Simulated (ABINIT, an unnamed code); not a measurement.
**A GW run on NaHO (P2_1/m) in ABINIT, with inputs changed**

What do changed inputs do to GW on NaHO (P2_1/m)?

Program: ABINIT 10.8.3. Level of theory: LDA and many-body steps on it, plane waves. Results are calculated unless marked as measured.

This is a report of a sequence of runs, with most program output left out.

## Step 1: The starting structure

It takes space group P2_1/m (No. 11, monoclinic). Conventional cell: a = 3.378 Å, b = 3.372 Å, c = 5.607 Å, α = 90.00°, β = 106.10°, γ = 90.00°. Na has 5 O at 2.27 to 2.42 Å nearest. Nearest to H lie 1 O at 0.97 Å. Nearest to O lie 1 H at 0.97 Å and 5 Na at 2.27 to 2.42 Å. Farther neighbours and most contacts between anions are not listed.

The cell and positions are those that the Materials Project relaxed with its own functionals (PBE, PBE+U or r2SCAN), kept fixed.

## Step 2: Screening, 4×4×2 mesh, 90 bands, screening to 141.5 eV

This step: ABINIT 10.8.3; RPA screening on LDA, plane waves, norm-conserving pseudopotentials.

The RPA dielectric matrix is built and inverted for each q.

Contents of run.abi:

```
acell 3*1.0 Angstrom
rprim 
  3.377892849400 0.000000000000 0.000000000000
  0.000000000000 3.372063600000 0.000000000000
  -1.555168605400 0.000000000000 5.386956247000
ntypat 3
znucl 11 1 8
natom 6
typat 1 1 2 2 3 3
xred 
  0.667027160000 0.250000000000 0.818371550000
  0.332972840000 0.750000000000 0.181628450000
  0.959471820000 0.250000000000 0.419055050000
  0.040528180000 0.750000000000 0.580944950000
  0.146226840000 0.750000000000 0.759474810000
  0.853773160000 0.250000000000 0.240525190000
pp_dirpath "pseudos"
pseudos "Na.upf, H.upf, O.upf"
ecut 38
ngkpt 4 4 2
nshiftk 1
shiftk 0 0 0
kptopt 1
chksymbreak 0
istwfk *1
occopt 1
irdwfk 1
optdriver 3
nband 90
ecuteps 5.2
inclvkb 2
awtr 1
symchi 1
indata_prefix "in"
outdata_prefix "out"
tmpdata_prefix "tmp"
```

The run is started by

```console
$ OMP_NUM_THREADS=1 mpirun -n 4 abinit run.abi > log
```

Run time: 1.8 min. Hardware: 4 MPI ranks of Arm Neoverse V1, shared host; peak memory 1.9 GiB.

This step gave:

```
ε∞ with local fields, on this mesh, along the program's q direction : 2.392
the same without local fields                                       : 2.635
plasma frequency                                                    : 26.82 eV
plane waves in the screening matrix                                 : 239
```

Local fields lower ε∞ by 9 %. On a Γ-centred mesh this coarse the value itself is usually too large, while a short band sum pulls it down.

## Step 3: Base

The self-energy is evaluated for the states that the input lists, and the levels follow from it, in one-shot runs by the linearised quasiparticle equation.

This step: G0W0 on LDA, plane waves, norm-conserving pseudopotentials.

Changes to run.abi since step 2:

```diff
@@ -27,8 +27,15 @@
 irdwfk 1
-optdriver 3
+optdriver 4
 nband 90
+gwcalctyp 0
+ecutsigx 38
+symsigma 1
+nkptgw 1
+kptgw 
+  0.0000000000 0.0000000000 0.0000000000
+bdgw 
+  15 18
 ecuteps 5.2
-inclvkb 2
-awtr 1
-symchi 1
+irdscr 1
+ppmodel 1
 indata_prefix "in"
```

It took 8.2 s on 4 MPI ranks; peak memory 1.2 GiB; 33 s of CPU time.

This step gave:

```yaml
g0w0_gap_on_the_points_computed: 5.826 eV
starting_gap_on_the_mesh: 2.933 eV
k_of_the_valence_top: 0, 0, 0
k_of_the_conduction_bottom: 0, 0, 0
z_at_the_valence_top: 0.791
z_at_the_conduction_bottom: 0.867
least_direct_g0w0_gap_on_the_computed_points: 5.826 eV
```

The gap on the mesh goes from 2.93 eV to 5.83 eV, a correction of +2.89 eV.

## Step 4: A keyword of another program

Changes to run.abi since step 3:

```diff
@@ -40,2 +40,3 @@
 ppmodel 1
+ecut_chi 100
 indata_prefix "in"
```

Wall time 0.69 s (4 MPI ranks); peak memory 0.05 GiB.

The run stopped with an error after 0.69 s.

The program's words: Found token: `ECUT_CHI` in the input file. This name is not one of the registered input variable names (see Action: check your input file. Perhaps you mistyped the input variable, or specified "img", although this was not permitted for this input variable.

The fault put into this input: a keyword of another program.

## Step 5: The runs together

Times are wall times on 4 MPI ranks of Arm Neoverse V1, shared host, good to a factor of about two. A run's time includes the screening step that it read.

| run | mesh | bands | screening cutoff (eV) | DFT gap (eV) | gap on the mesh (eV) | direct (eV) | ε∞ used | time |
| --- | --- | --- | --- | --- | --- | --- | --- | --- |
| base | 4×4×2 | 90 | 141.5 | 2.933 | 5.826 | 5.826 | 2.39 | 1.9 min |

## Step 6: Results

- base: 5.826 eV
- known limits: not at the basis limit; coarse k mesh

Bands and cutoff are finite, so the gap is not at the basis limit. The miss can reach some tenths of an eV and take either sign; the mesh is an error of its own. In the G0W0 run levels were corrected at 1 k point alone, so a gap called «on the mesh» is the least over those, and an edge elsewhere would be missed. The 4×4×2 mesh is coarse for this cell, which bears on the long-range parts of exchange and screening.

[Paths, hosts, dates, memory and timing lines, banners, echoed tables and standing remarks are left out of the program output.]

[Logs are printed without paths, hosts, clocks, repeated set-up lines and the standing remarks that a program may print on its own settings, such as how far it seeks lower states.]

[Runs of the session that timed out or met a known fault of the program may be left out.]

[Hosts, paths, dates, database ids (printed as entryN), source tags and the programs' standing remarks are cut or masked in the printed files.]

[G0W0 gaps are taken among the corrected bands and points alone; a level outside them can change the order at an edge.]

[Where the unnamed code stands beside ABINIT at settings called matched, ABINIT's density can come from a denser mesh and the files from another edition; pairs whose starting gaps differed by over 0.03 eV were left out, so agreement reads better than it is.]
